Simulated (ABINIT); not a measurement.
# A GW chain in ABINIT: TaAgO3 (Pm-3m), part 3 of 3

Wanted: ground state, empty states, screening and self-energy for TaAgO3 (Pm-3m).

ABINIT 10.8.3.22 (patched build); PBEsol and many-body steps on it, plane waves. Known limits of the many-body steps: not at the basis limit; d shell near the gap, gap tends to lie low; no spin-orbit coupling; coarse k mesh.

So far. Step 4 (Empty states on the mesh, 2×2×2 mesh, 140 bands): On this mesh the gap is 1.588 eV. Step 5 (Screening, 2×2×2 mesh, 128 bands, screening to 176.9 eV): Local fields lower ε∞ by 5 %. On a Γ-centred mesh this coarse the value itself is usually too large, while a short band sum pulls it down.

### 6. Self-energy, 2×2×2 mesh, 128 bands, screening to 176.9 eV

The self-energy is evaluated for the states that the input lists, and the levels follow from it, in one-shot runs by the linearised quasiparticle equation.

This step: G0W0 on PBEsol, plane waves, norm-conserving pseudopotentials.

Contents of run.abi:

```
acell 3*1.0 Angstrom
rprim 
  3.999370000000 0.000000000000 0.000000000000
  0.000000000000 3.999370000000 0.000000000000
  0.000000000000 0.000000000000 3.999370000000
ntypat 3
znucl 73 47 8
natom 5
typat 1 2 3 3 3
xred 
  0.000000000000 0.000000000000 0.000000000000
  0.500000000000 0.500000000000 0.500000000000
  0.000000000000 0.000000000000 0.500000000000
  0.000000000000 0.500000000000 0.000000000000
  0.500000000000 0.000000000000 0.000000000000
pp_dirpath "pseudos"
pseudos "Ta.upf, Ag.upf, O.upf"
ecut 37
ngkpt 2 2 2
nshiftk 1
shiftk 0 0 0
kptopt 1
chksymbreak 0
istwfk *1
occopt 1
irdwfk 1
optdriver 4
nband 128
gwcalctyp 0
ecutsigx 37
symsigma 1
nkptgw 3
kptgw 
  0.5000000000 0.5000000000 0.0000000000
  0.0000000000 0.0000000000 0.0000000000
  0.5000000000 0.0000000000 0.0000000000
bdgw 
  23 27
  23 29
  24 28
ecuteps 6.5
irdscr 1
ppmodel 1
indata_prefix "in"
outdata_prefix "out"
tmpdata_prefix "tmp"
```

On the command line:

```bash
$ abinit run.abi > log
```

Numbers of over 12 decimals in the logs are rounded to 6 here.

The log of the run:

```text
.Version 10.8.3.22 of ABINIT. v10.8.2 released Aug 2026.

 Symmetries : space group Pm -3 m (#221); Bravais cP (primitive cubic)
[... echo of the input left out ...]
== DATASET  1 ==================================================================
-   mpi_nproc: 1, omp_nthreads: -1 (-1 if OMP is not activated)

--- !DatasetInfo
iteration_state: {dtset: 1, }
dimensions: {natom: 5, nkpt: 4, mband: 128, nsppol: 1, nspinor: 1, nspden: 1, mpw: 4697, }
cutoff_energies: {ecut:  37.0, pawecutdg:  -1.0, }
electrons: {nelect:   5.00000000E+01, charge:   0.00000000E+00, occopt:   1.00000000E+00, tsmear:   1.00000000E-02, }

 SIGMA: Calculation of the GW corrections

 Based on a program developped by R.W. Godby, V. Olevano, G. Onida, and L. Reining.
 Incorporated in ABINIT by V. Olevano, G.-M. Rignanese, and M. Torrent.
.Using double precision arithmetic ; gwpc =  8

[... cell and pseudopotentials left out ...]
--------------------------------------------------------------------------------

 ==== K-mesh for the wavefunctions ====
 Number of points in the irreducible wedge :     4
[... list of points left out ...]
 Together with 48 symmetry operations and time-reversal symmetry
 yields     8 points in the full Brillouin Zone.

 ==== Q-mesh for screening function ====
 Number of points in the irreducible wedge :     4
[... list of points left out ...]
 Together with 48 symmetry operations and time-reversal symmetry
 yields     8 points in the full Brillouin Zone.

 vcoul_init : cutoff-mode = AUXILIARY_FUNCTION
 q-points for optical limit:   1
     1)      0.000010    0.000020    0.000030
 setmesh: FFT mesh size selected  =    45x   45x   45
          total number of points  =        91125

 Number of electrons calculated from density =   50.0000; Expected =   50.0000
 average of density, n =  0.115824
 r_s =    1.2726
 omega_plasma =   32.8288 [eV]

 === KS Band Gaps ===
  >>>> For spin  1
   Minimum direct gap =   2.1713 [eV], located at k-point      :   0.5000  0.0000  0.0000
   Fundamental gap    =   1.5877 [eV], Top of valence bands at :   0.5000  0.5000  0.0000
                                       Bottom of conduction at :   0.0000  0.0000  0.0000
 SIGMA fundamental parameters:
 PLASMON POLE MODEL  1
 number of plane-waves for SigmaX                 4697
 number of plane-waves for SigmaC and W            341
 number of plane-waves for wavefunctions          4697
 number of bands                                   128
 number of independent spin polarizations            1
 number of spinorial components                      1
 number of k-points in IBZ                           4
 number of q-points in IBZ                           4
 number of symmetry operations                      48
 number of k-points in BZ                            8
 number of q-points in BZ                            8
 number of frequencies for dSigma/dE                 9
 frequency step for dSigma/dE [eV]                0.25
 number of omega for Sigma on real axis              0
 max omega for Sigma on real axis  [eV]           0.00
 zcut for avoiding poles [eV]                     0.10

 EPSILON^-1 parameters (SCR file):
 dimension of the eps^-1 matrix on file            341
 dimension of the eps^-1 matrix used               341
 number of plane-waves for wavefunctions          4697
 number of bands                                   128
 number of q-points in IBZ                           4
 number of frequencies                               2
 number of real frequencies                          1
 number of imag frequencies                          1

 matrix elements of self-energy operator (all in [eV])

 Perturbative Calculation

--- !SelfEnergy_ee
iteration_state: {dtset: 1, }
kpoint     : [   0.500,    0.500,    0.000, ]
spin       : 1
KS_gap     :    4.691
QP_gap     :    6.053
Delta_QP_KS:    1.362
data: !SigmaeeData |
     Band     E0 <VxcDFT>   SigX SigC(E0)      Z dSigC/dE  Sig(E)    E-E0       E
       23   5.502 -23.721 -29.563   5.303   0.807  -0.240 -24.156  -0.435   5.067
       24   5.502 -23.721 -29.563   5.303   0.807  -0.240 -24.156  -0.435   5.067
       25   6.058 -21.399 -26.342   5.050   0.780  -0.283 -21.315   0.084   6.141
       26  10.749 -17.780 -11.510  -4.462   0.799  -0.251 -16.335   1.446  12.195
       27  10.749 -17.780 -11.510  -4.462   0.799  -0.251 -16.335   1.446  12.195

--- !SelfEnergy_ee
iteration_state: {dtset: 1, }
kpoint     : [   0.000,    0.000,    0.000, ]
spin       : 1
KS_gap     :    2.709
QP_gap     :    3.333
Delta_QP_KS:    0.624
data: !SigmaeeData |
     Band     E0 <VxcDFT>   SigX SigC(E0)      Z dSigC/dE  Sig(E)    E-E0       E
       23   4.936 -20.181 -25.375   5.218   0.778  -0.285 -20.163   0.018   4.954
       24   4.936 -20.181 -25.375   5.218   0.778  -0.285 -20.163   0.018   4.954
       25   4.936 -20.181 -25.375   5.218   0.778  -0.285 -20.163   0.018   4.954
       26   7.645 -11.924  -6.856  -4.298   0.834  -0.199 -11.282   0.642   8.288
       27   8.214 -15.753  -9.914  -4.427   0.823  -0.216 -14.591   1.161   9.376
       28   8.214 -15.753  -9.914  -4.427   0.823  -0.216 -14.591   1.161   9.376
       29   8.214 -15.753  -9.914  -4.427   0.823  -0.216 -14.591   1.161   9.376

--- !SelfEnergy_ee
iteration_state: {dtset: 1, }
kpoint     : [   0.500,    0.000,    0.000, ]
spin       : 1
KS_gap     :    2.171
QP_gap     :    3.575
Delta_QP_KS:    1.404
data: !SigmaeeData |
     Band     E0 <VxcDFT>   SigX SigC(E0)      Z dSigC/dE  Sig(E)    E-E0       E
       24   5.887 -22.998 -28.577   5.311   0.794  -0.259 -23.211  -0.213   5.673
       25   5.887 -22.998 -28.577   5.311   0.794  -0.259 -23.211  -0.213   5.673
       26   8.058 -14.934  -8.814  -4.673   0.823  -0.214 -13.743   1.191   9.249
       27  10.688 -17.776 -11.640  -4.349   0.800  -0.251 -16.347   1.429  12.117
       28  10.688 -17.776 -11.640  -4.349   0.800  -0.251 -16.347   1.429  12.117

== END DATASET(S) ==============================================================
================================================================================

 -outvars: echo values of variables after computation  --------
           etotal      0.0000000000E+00
            nband         128
             nkpt           4
          spgroup         221
 [... the other variables as echoed above ...]

 Calculation completed.
```

Wall time 68 s (1 MPI rank of Arm Neoverse V1, shared host); peak memory 0.36 GiB.

Numbers from this step:

```yaml
g0w0_gap_on_the_points_computed: 2.147 eV
starting_gap_on_the_mesh: 1.588 eV
k_of_the_valence_top: 0.5, 0.5, 0
k_of_the_conduction_bottom: 0, 0, 0
z_at_the_valence_top: 0.78
z_at_the_conduction_bottom: 0.834
least_direct_g0w0_gap_on_the_computed_points: 3.334 eV
```

The gap on the mesh goes from 1.59 eV to 2.15 eV, a correction of +0.56 eV.

Limits: finite bands, cutoff and mesh; d shell near the gap, gap tends to lie low; no spin-orbit coupling; coarse k mesh. v1 is the top filled band, c1 the lowest empty one. The levels before and after the correction (eV, zero at the valence-band top of each column):

```csv
,conduction bottom,valence top
Kohn-Sham,1.59,0.00
G0W0,2.15,0.00
```

```csv
,level,energy (eV)
Kohn-Sham,(0.5 0.5 0) v3-v2,-0.556
Kohn-Sham,(0.5 0.5 0) v1,0.000
Kohn-Sham,(0.5 0.5 0) c1-c2,4.692
Kohn-Sham,Γ v3-v1,-1.121
Kohn-Sham,Γ c1,1.588
Kohn-Sham,Γ c2-c4,2.157
G0W0,(0.5 0.5 0) v3-v2,-1.074
G0W0,(0.5 0.5 0) v1,0.000
G0W0,(0.5 0.5 0) c1-c2,6.054
G0W0,Γ v3-v1,-1.187
G0W0,Γ c1,2.147
G0W0,Γ c2-c4,3.235
```

### 7. Where the time went

Times are wall times on 1 MPI rank of Arm Neoverse V1, shared host, good to a factor of about two.

```csv
step,time,share,memory (GiB)
ground state,2.4 min,27 %,0.12
bands along the symmetry lines,2.7 min,30 %,0.18
empty states on the mesh,96 s,18 %,0.11
screening,66 s,12 %,0.36
self-energy,68 s,13 %,0.36
```

### 8. Summary of results

| Quantity | Value |
| --- | --- |
| PBEsol gap | 1.59 eV, indirect |
| G0W0 gap on the mesh | 2.15 eV |
| GW settings | 2×2×2 mesh, 128 bands, screening to 176.9 eV, Godby-Needs plasmon pole |
| known limits | not at the basis limit; d shell near the gap, gap tends to lie low; no spin-orbit coupling; coarse k mesh |

G0W0 moves the gap on the mesh from 1.59 eV to 2.15 eV (+0.56 eV), with Z of 0.78 and 0.83 at the edges. Local fields lower the RPA ε∞ on this mesh from 12.26 to 11.66; a Γ-centred mesh this coarse tends to raise both, most where the direct gap is narrow, while a short band sum lowers them. Only 3 of the mesh's irreducible points were corrected, so a valley elsewhere could overtake. Bands and cutoff are finite, so the gap is not at the basis limit. The miss can reach some tenths of an eV and take either sign; the mesh is an error of its own. In the G0W0 run levels were corrected at 3 k points alone, so a gap called «on the mesh» is the least over those, and an edge elsewhere would be missed. The 2×2×2 mesh is coarse for this cell, which bears on the long-range parts of exchange and screening. This is the ideal cubic cell; many perovskites, halides above all, are cubic only on average, and local tilts or off-centring can widen the gap. A d shell, filled or nearly so, lies near the gap. One-shot GW converges very slowly in bands there, not always from below, and on a semilocal start the gap tends to come out low; starts rich in exact exchange can overshoot instead. The many-body steps are scalar-relativistic: spin-orbit coupling is not in them.

[Paths, hosts, dates, memory and timing lines, banners, echoed tables and standing remarks are left out of the program output.]

[Logs are printed without paths, hosts, clocks, repeated set-up lines and the standing remarks that a program may print on its own settings, such as how far it seeks lower states.]

[Runs of the session that timed out or met a known fault of the program may be left out.]

[Hosts, paths, dates, database ids (printed as entryN), source tags and the programs' standing remarks are cut or masked in the printed files.]

[G0W0 gaps are taken among the corrected bands and points alone; a level outside them can change the order at an edge.]

[Where the unnamed code stands beside ABINIT at settings called matched, ABINIT's density can come from a denser mesh and the files from another edition; pairs whose starting gaps differed by over 0.03 eV were left out, so agreement reads better than it is.]
